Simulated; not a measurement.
# Magnetic state of NaCrO2 from several starts, part 2 of 2

A self-consistent run ends on one state, which hangs on the start. Several orders of NaCrO2 are therefore started and their energies compared.

Plane-wave spin-polarised DFT; first run at PBEsol with U = 3.5 eV on Cr d; each input names its own settings.

So far, largest site moment (μB): step 2 (order 1, typed as ferro +) 2.50; step 3 (order 2, typed as antiferro q=(0,1/2,1/2) +−) 2.46; step 4 (order 3, typed as antiferro q=(1/2,1/2,1/2) +−) 2.50.

## Step 5: Run 4 (antiferro q=(0,0,1/2) +−)

Level of this step: PBEsol with U = 3.5 eV on Cr d; plane-wave spin-polarised DFT, collinear, PAW, self-consistent single point; PAW set soft_1.

The density is converged from the given moments; the state reached depends on that start.

To compare like with like, the orbital state of the lowest run so far is carried over.

The cell is doubled to 8 atoms to hold this order.

This run holds the same structure in another cell (a 11.183 → 5.592 Å, b 10.781 → 5.592 Å, c 10.781 → 11.183 Å, α 15.8 → 30.8°, β 15.4 → 30.8°, γ 15.4 → 30.8°).

The input, input.yaml:

```yaml
crystal:
  lattice:
    - [1.48625, 0.858087, 5.3218]
    - [-1.48625, 0.858087, 5.3218]
    - [0.0, -3.432348, 10.6436]
  atoms:
    - { symbol: Na, position: [0.5, 0.5, 0.25] }
    - { symbol: Na, position: [0.5, 0.5, 0.75] }
    - { symbol: Cr, position: [0.0, 0.0, 0.0], spin: 3.0 }
    - { symbol: Cr, position: [0.0, 0.0, 0.5], spin: -3.0 }
    - { symbol: O, position: [0.26719628, 0.26719628, 0.13359814] }
    - { symbol: O, position: [0.26719628, 0.26719628, 0.63359814] }
    - { symbol: O, position: [0.73280372, 0.73280372, 0.36640186] }
    - { symbol: O, position: [0.73280372, 0.73280372, 0.86640186] }
magnetization:
  spin_polarized: true
kpoints:
  mp_grid: { grid: [10, 10, 5] }
hamiltonian:
  xc: pbesol
  hubbard:
    occupation_matrices:
      a1_more:
        matrix:
          - [0.9905, -0.0024, -0.0014, 0.0014, 0.0023]
          - [-0.0024, 0.5917, 0.0003, -0.0039, 0.3098]
          - [-0.0014, 0.0003, 0.5913, 0.3143, -0.0039]
          - [0.0014, -0.0039, 0.3143, 0.7402, 0.0072]
          - [0.0023, 0.3098, -0.0039, 0.0072, 0.7485]
      a1_less:
        matrix:
          - [0.0874, 0.0002, 0.0001, 0.001, 0.0018]
          - [0.0002, 0.1841, -0.0032, 0.0012, -0.075]
          - [0.0001, -0.0032, 0.1878, -0.0764, 0.0012]
          - [0.001, 0.0012, -0.0764, 0.1473, 0.0]
          - [0.0018, -0.075, 0.0012, 0.0, 0.1473]
    sites:
      - { site: 2, l: d, u_eff: 3.5, starting_ns: [{ spin: up, occupation_matrix: a1_more }, { spin: down, occupation_matrix: a1_less }] }
      - { site: 3, l: d, u_eff: 3.5, starting_ns: [{ spin: up, occupation_matrix: a1_less }, { spin: down, occupation_matrix: a1_more }] }
    projectors: ortho-atomic
  pseudopotentials: { kind: paw, paw: { folder: soft_1 }, xc_functional: pbe }
scf:
  occupations: { method: fermi_dirac, width: 0.05 }
  lower_state_search: "off"
checkpoint:
  write: ground.run
  compress: false
  write_wavefunctions: false
  write_every: 100000
```

The run is started by

```console
> dft run input.yaml --threads 4 --pin off --max-ram 8192MiB --backend cpu --events-out ev --progress --plain --runs-dir out
```

Numbers of over 12 decimals in the logs are rounded to 6 here.

The program printed:

```text
[...]
Crystal: 8 atoms, lattice volume = 81.445 Å³
Basis set: ecut = 420 eV, 1575 PW (Γ), FFT grids on a1−a2, a2, −a1−a2+a3
Bands: 46, of which v1, the nominal top of the filled ones, is band 35 counted from 1 (34 counted from 0)
Symmetry: 2 space group operations
k-points: 252 of 500
[...]
Starting moments: Σ|m| = 6 μB on 2 of 8 sites
[...]
Free energy (F): -11894.668955 eV
[...]
Internal energy: -11894.668955 eV  (E = F + TS)
E sigma→0 (E₀):  -11894.668955 eV
Fermi energy:    10.738145 eV
[...]
--- Specified on-site occupations, and those of the state reported ---
  electrons in the specified blocks: 8.8322 specified, 8.8321 found
[...]
Occupation matrices written to <dir>
[key lines of the parts left out:]
SCF converged after 13 iterations
Magnetization: 0.0000 μB (35.0000 up, 35.0000 down)
```

Elapsed: 21 s, on 4 threads of Arm Neoverse V1, shared host; peak memory 1.5 GiB.

The run ends antiferromagnetic, with moments up to 2.46 μB, 2.32 meV an atom below the first run in free energy.

## Step 6: Run 5 (antiferro q=(0,1/2,1/2) +−)

An open shell under U can end in several orbital states, so this order is run again from the occupation matrices of the lowest run so far.

The input, input.yaml:

```yaml
crystal:
  lattice:
    - [1.48625, 0.858087, 5.3218]
    - [-2.9725, 1.716174, 10.6436]
    - [-1.48625, -0.858087, 10.6436]
  atoms:
    - { symbol: Na, position: [0.5, 0.0, 0.5] }
    - { symbol: Na, position: [0.5, 0.5, 0.5] }
    - { symbol: Cr, position: [0.0, 0.0, 0.0], spin: 3.0 }
    - { symbol: Cr, position: [0.0, 0.5, 0.0], spin: -3.0 }
    - { symbol: O, position: [0.26719628, 0.0, 0.26719628] }
    - { symbol: O, position: [0.26719628, 0.5, 0.26719628] }
    - { symbol: O, position: [0.73280372, 0.0, 0.73280372] }
    - { symbol: O, position: [0.73280372, 0.5, 0.73280372] }
magnetization:
  spin_polarized: true
kpoints:
  mp_grid: { grid: [10, 5, 10] }
hamiltonian:
  xc: pbesol
  hubbard:
    occupation_matrices:
      a1_more:
        matrix:
          - [0.9904, 0.0, 0.0028, -0.0027, 0.0]
          - [0.0, 0.5911, 0.0, 0.0, 0.3165]
          - [0.0028, 0.0, 0.592, 0.3075, 0.0]
          - [-0.0027, 0.0, 0.3075, 0.7526, 0.0]
          - [0.0, 0.3165, 0.0, 0.0, 0.7361]
      a1_less:
        matrix:
          - [0.0875, 0.0, -0.0002, -0.0021, 0.0]
          - [0.0, 0.1895, 0.0, 0.0, -0.0771]
          - [-0.0002, 0.0, 0.1823, -0.0743, 0.0]
          - [-0.0021, 0.0, -0.0743, 0.1473, 0.0]
          - [0.0, -0.0771, 0.0, 0.0, 0.1473]
    sites:
      - { site: 2, l: d, u_eff: 3.5, starting_ns: [{ spin: up, occupation_matrix: a1_more }, { spin: down, occupation_matrix: a1_less }] }
      - { site: 3, l: d, u_eff: 3.5, starting_ns: [{ spin: up, occupation_matrix: a1_less }, { spin: down, occupation_matrix: a1_more }] }
    projectors: ortho-atomic
  pseudopotentials: { kind: paw, paw: { folder: soft_1 }, xc_functional: pbe }
scf:
  occupations: { method: fermi_dirac, width: 0.05 }
  lower_state_search: "off"
checkpoint:
  write: ground.run
  compress: false
  write_wavefunctions: false
  write_every: 100000
```

The program printed:

```text
[...]
Crystal: 8 atoms, lattice volume = 81.445 Å³
Basis set: ecut = 420 eV, 1595 PW (Γ), FFT grids on a1, a2−a3, −2a1+a3
Bands: 46, of which v1, the nominal top of the filled ones, is band 35 counted from 1 (34 counted from 0)
Symmetry: 2 space group operations
k-points: 252 of 500
[...]
Starting moments: Σ|m| = 6 μB on 2 of 8 sites
[...]
Free energy (F): -11894.668373 eV
[...]
Internal energy: -11894.668373 eV  (E = F + TS)
E sigma→0 (E₀):  -11894.668373 eV
Fermi energy:    10.719733 eV
[...]
--- Specified on-site occupations, and those of the state reported ---
  electrons in the specified blocks: 8.8322 specified, 8.8320 found
[...]
Occupation matrices written to <dir>
[key lines of the parts left out:]
SCF converged after 13 iterations
Magnetization: 0.0000 μB (35.0000 up, 35.0000 down)
```

Elapsed: 21 s, on 4 threads; peak memory 1.5 GiB.

The run ends antiferromagnetic, with moments up to 2.46 μB, 2.24 meV an atom below the first run in free energy.

It ends on the same state as the earlier run of this order.

## Step 7: Run 6 (ferro +)

The same order again, its shells started from the orbital state of the lowest run.

The input, input.yaml:

```yaml
crystal:
  lattice:
    - [1.48625, 0.858087, 5.3218]
    - [-1.48625, 0.858087, 5.3218]
    - [0.0, -1.716174, 5.3218]
  atoms:
    - { symbol: Na, position: [0.5, 0.5, 0.5] }
    - { symbol: Cr, position: [0.0, 0.0, 0.0], spin: 3.0 }
    - { symbol: O, position: [0.26719628, 0.26719628, 0.26719628] }
    - { symbol: O, position: [0.73280372, 0.73280372, 0.73280372] }
magnetization:
  spin_polarized: true
kpoints:
  mp_grid: { grid: [10, 10, 10] }
hamiltonian:
  xc: pbesol
  hubbard:
    occupation_matrices:
      a1_more:
        matrix:
          - [0.9904, 0.0, 0.0028, -0.0027, 0.0]
          - [0.0, 0.5911, 0.0, 0.0, 0.3165]
          - [0.0028, 0.0, 0.592, 0.3075, 0.0]
          - [-0.0027, 0.0, 0.3075, 0.7526, 0.0]
          - [0.0, 0.3165, 0.0, 0.0, 0.7361]
      a1_less:
        matrix:
          - [0.0875, 0.0, -0.0002, -0.0021, 0.0]
          - [0.0, 0.1895, 0.0, 0.0, -0.0771]
          - [-0.0002, 0.0, 0.1823, -0.0743, 0.0]
          - [-0.0021, 0.0, -0.0743, 0.1473, 0.0]
          - [0.0, -0.0771, 0.0, 0.0, 0.1473]
    sites:
      - { site: 1, l: d, u_eff: 3.5, starting_ns: [{ spin: up, occupation_matrix: a1_more }, { spin: down, occupation_matrix: a1_less }] }
    projectors: ortho-atomic
  pseudopotentials: { kind: paw, paw: { folder: soft_1 }, xc_functional: pbe }
scf:
  occupations: { method: fermi_dirac, width: 0.05 }
  lower_state_search: "off"
checkpoint:
  write: ground.run
  compress: false
  write_wavefunctions: false
  write_every: 100000
```

The program printed:

```text
[...]
Crystal: 4 atoms, lattice volume = 40.722 Å³
Basis set: ecut = 420 eV, 785 PW (Γ), FFT grids on a1−a3, a2−a3, a3
Bands: 23, of which v1, the nominal top of the filled ones, is band 18 counted from 1 (17 counted from 0)
Symmetry: 4 space group operations
k-points: 282 of 1000
[...]
Starting moments: Σ|m| = 3 μB on 1 of 4 sites
[...]
Free energy (F): -5947.325216 eV
[...]
Internal energy: -5947.325216 eV  (E = F + TS)
E sigma→0 (E₀):  -5947.325216 eV
Fermi energy:    10.784100 eV
[...]
--- Specified on-site occupations, and those of the state reported ---
  electrons in the specified blocks: 4.4161 specified, 4.4139 found
[...]
Occupation matrices written to <dir>
[key lines of the parts left out:]
SCF converged after 13 iterations
Magnetization: 3.0000 μB (19.0000 up, 16.0000 down)
```

The job ended after 10 s (4 threads; peak memory 0.73 GiB).

The run ends ferromagnetic, with moments up to 2.50 μB.

It ends on the same state as the earlier run of this order.

## Step 8: Start 7: antiferro q=(1/2,1/2,1/2) +−

An open shell under U can end in several orbital states, so this order is run again from the occupation matrices of the lowest run so far.

The input, input.yaml:

```yaml
crystal:
  lattice:
    - [2.9725, 1.716174, 10.6436]
    - [0.0, 1.716174, 10.6436]
    - [1.48625, -0.858087, 10.6436]
  atoms:
    - { symbol: Na, position: [0.75, 0.5, 0.5] }
    - { symbol: Na, position: [0.25, 0.5, 0.5] }
    - { symbol: Cr, position: [0.0, 0.0, 0.0], spin: 3.0 }
    - { symbol: Cr, position: [0.5, 0.0, 0.0], spin: -3.0 }
    - { symbol: O, position: [0.86640186, 0.26719628, 0.26719628] }
    - { symbol: O, position: [0.36640186, 0.26719628, 0.26719628] }
    - { symbol: O, position: [0.63359814, 0.73280372, 0.73280372] }
    - { symbol: O, position: [0.13359814, 0.73280372, 0.73280372] }
magnetization:
  spin_polarized: true
kpoints:
  mp_grid: { grid: [5, 10, 10] }
hamiltonian:
  xc: pbesol
  hubbard:
    occupation_matrices:
      a1_more:
        matrix:
          - [0.9904, 0.0, 0.0028, -0.0027, 0.0]
          - [0.0, 0.5911, 0.0, 0.0, 0.3165]
          - [0.0028, 0.0, 0.592, 0.3075, 0.0]
          - [-0.0027, 0.0, 0.3075, 0.7526, 0.0]
          - [0.0, 0.3165, 0.0, 0.0, 0.7361]
      a1_less:
        matrix:
          - [0.0875, 0.0, -0.0002, -0.0021, 0.0]
          - [0.0, 0.1895, 0.0, 0.0, -0.0771]
          - [-0.0002, 0.0, 0.1823, -0.0743, 0.0]
          - [-0.0021, 0.0, -0.0743, 0.1473, 0.0]
          - [0.0, -0.0771, 0.0, 0.0, 0.1473]
    sites:
      - { site: 2, l: d, u_eff: 3.5, starting_ns: [{ spin: up, occupation_matrix: a1_more }, { spin: down, occupation_matrix: a1_less }] }
      - { site: 3, l: d, u_eff: 3.5, starting_ns: [{ spin: up, occupation_matrix: a1_less }, { spin: down, occupation_matrix: a1_more }] }
    projectors: ortho-atomic
  pseudopotentials: { kind: paw, paw: { folder: soft_1 }, xc_functional: pbe }
scf:
  occupations: { method: fermi_dirac, width: 0.05 }
  lower_state_search: "off"
checkpoint:
  write: ground.run
  compress: false
  write_wavefunctions: false
  write_every: 100000
```

The program printed:

```text
[...]
Crystal: 8 atoms, lattice volume = 81.445 Å³
Basis set: ecut = 420 eV, 1559 PW (Γ), FFT grids on a1−a3, a2−a3, a3
Bands: 46, of which v1, the nominal top of the filled ones, is band 35 counted from 1 (34 counted from 0)
Symmetry: 4 space group operations
k-points: 141 of 500
[...]
Starting moments: Σ|m| = 6 μB on 2 of 8 sites
[...]
Free energy (F): -11894.650112 eV
[...]
Internal energy: -11894.650112 eV  (E = F + TS)
E sigma→0 (E₀):  -11894.650112 eV
Fermi energy:    10.803969 eV
[...]
--- Specified on-site occupations, and those of the state reported ---
  electrons in the specified blocks: 8.8322 specified, 8.8279 found
[...]
Occupation matrices written to <dir>
[key lines of the parts left out:]
SCF converged after 13 iterations
Magnetization: 0.0000 μB (35.0000 up, 35.0000 down)
```

Wall time 19 s (4 threads); peak memory 1.1 GiB.

The run ends antiferromagnetic, with moments up to 2.50 μB.

It ends on the same state as the earlier run of this order.

## Step 9: Energies of the orders

Lowest of the starts tried; no proof of the ground state. Ranking, by row:

```csv
typed order,final state,order kept,energy over the lowest (meV an atom),energy (meV a magnetic atom),largest moment (μB),net moment (μB a cell),atoms
"antiferro q=(0,0,1/2) +-",antiferromagnetic,yes,0,0,2.459,0,8
"antiferro q=(0,1/2,1/2) +-",antiferromagnetic,yes,0.073,0.291,2.459,0,8
ferro +,ferromagnetic,yes,2.315,9.261,2.499,3,4
"antiferro q=(1/2,1/2,1/2) +-",antiferromagnetic,yes,2.355,9.421,2.499,0,8
```

## Step 10: Against a Heisenberg model

Couplings from a run on the lowest state (constrained moments), the nearest shells, then any above a tenth of the largest J:

```csv
pair,distance (Å),mean J (meV),range within the shell (meV)
Cr–Cr,2.97,-1.23,0.78
Cr–Cr,5.15,0.0774,0.0054
Cr–Cr,5.59,0.0105,0
Cr–Cr,5.95,-0.226,0
Cr–Cr,6.33,-0.0163,0
Cr–Cr,7.00,0.0123,0
Cr–Cr,7.86,0.00279,0
Cr–Cr,8.16,4.2e-4,0
```

With E = −Σ J e·e over ordered pairs, summed pair by pair out to 11.72 Å, the orders cost (meV a magnetic atom):

```csv
typed order,self-consistent,from the couplings
"antiferro q=(0,0,1/2) +-",0.0,0.0
"antiferro q=(0,1/2,1/2) +-",0.3,3.5
ferro +,9.3,11.4
"antiferro q=(1/2,1/2,1/2) +-",9.4,11.6
```

## Step 11: Summary of results

| Property | Result |
| --- | --- |
| lowest state found | antiferromagnetic (typed antiferro q=(0,0,1/2) +−) |
| largest site moment in that state | 2.46 μB |
| net moment a cell in that state | 0 μB |
| next state | antiferromagnetic, 0.291 meV a magnetic atom higher |

**Reading.** Of the runs that finished, the antiferromagnetic state from the start «antiferro q=(0,0,1/2) +−» lies lowest, with moments up to 2.46 μB, 0.29 meV a magnetic atom below the next, another antiferromagnetic state. The two lowest states lie so close that the mesh, the functional or spin–orbit coupling could swap them. The moments on Cr change by no more than 2 % between the orders, so they keep their size. A coupling run on the lowest state with moments reads a negative rotation (-3.2 meV a cell at q = (0.10, -0.10, 0.00) of its cell, a point of a coarse mesh), so another order, collinear or not, may lie lower; for orders in the ranking the self-consistent energies outweigh this reading. The couplings rank the orders as the self-consistent runs do; the largest miss is 3.17 meV, on an order at 0.291 meV.

What this leaves open: Only 4 distinct collinear end states were compared; further patterns, canted and longer-period orders are not in the ranking. The cell is a database entry; whether it is the phase that this substance takes at low temperature was not checked, so the results belong to this structure alone. The program's own search for lower states was off in the run that this rests on.

[Logs and program files are shortened in this print: banners, set-up blocks, solver, clock and traceback lines can be left out without a mark of their own.]

[Logs are printed without paths, hosts, clocks, repeated set-up lines and the standing remarks that a program may print on its own settings, such as how far it seeks lower states.]

[Hosts, paths, dates, database ids (printed as entryN), source tags and the programs' standing remarks are cut or masked in the printed files.]

[Where a cell is said to come from a database of computed structures, the database is the Materials Project.]
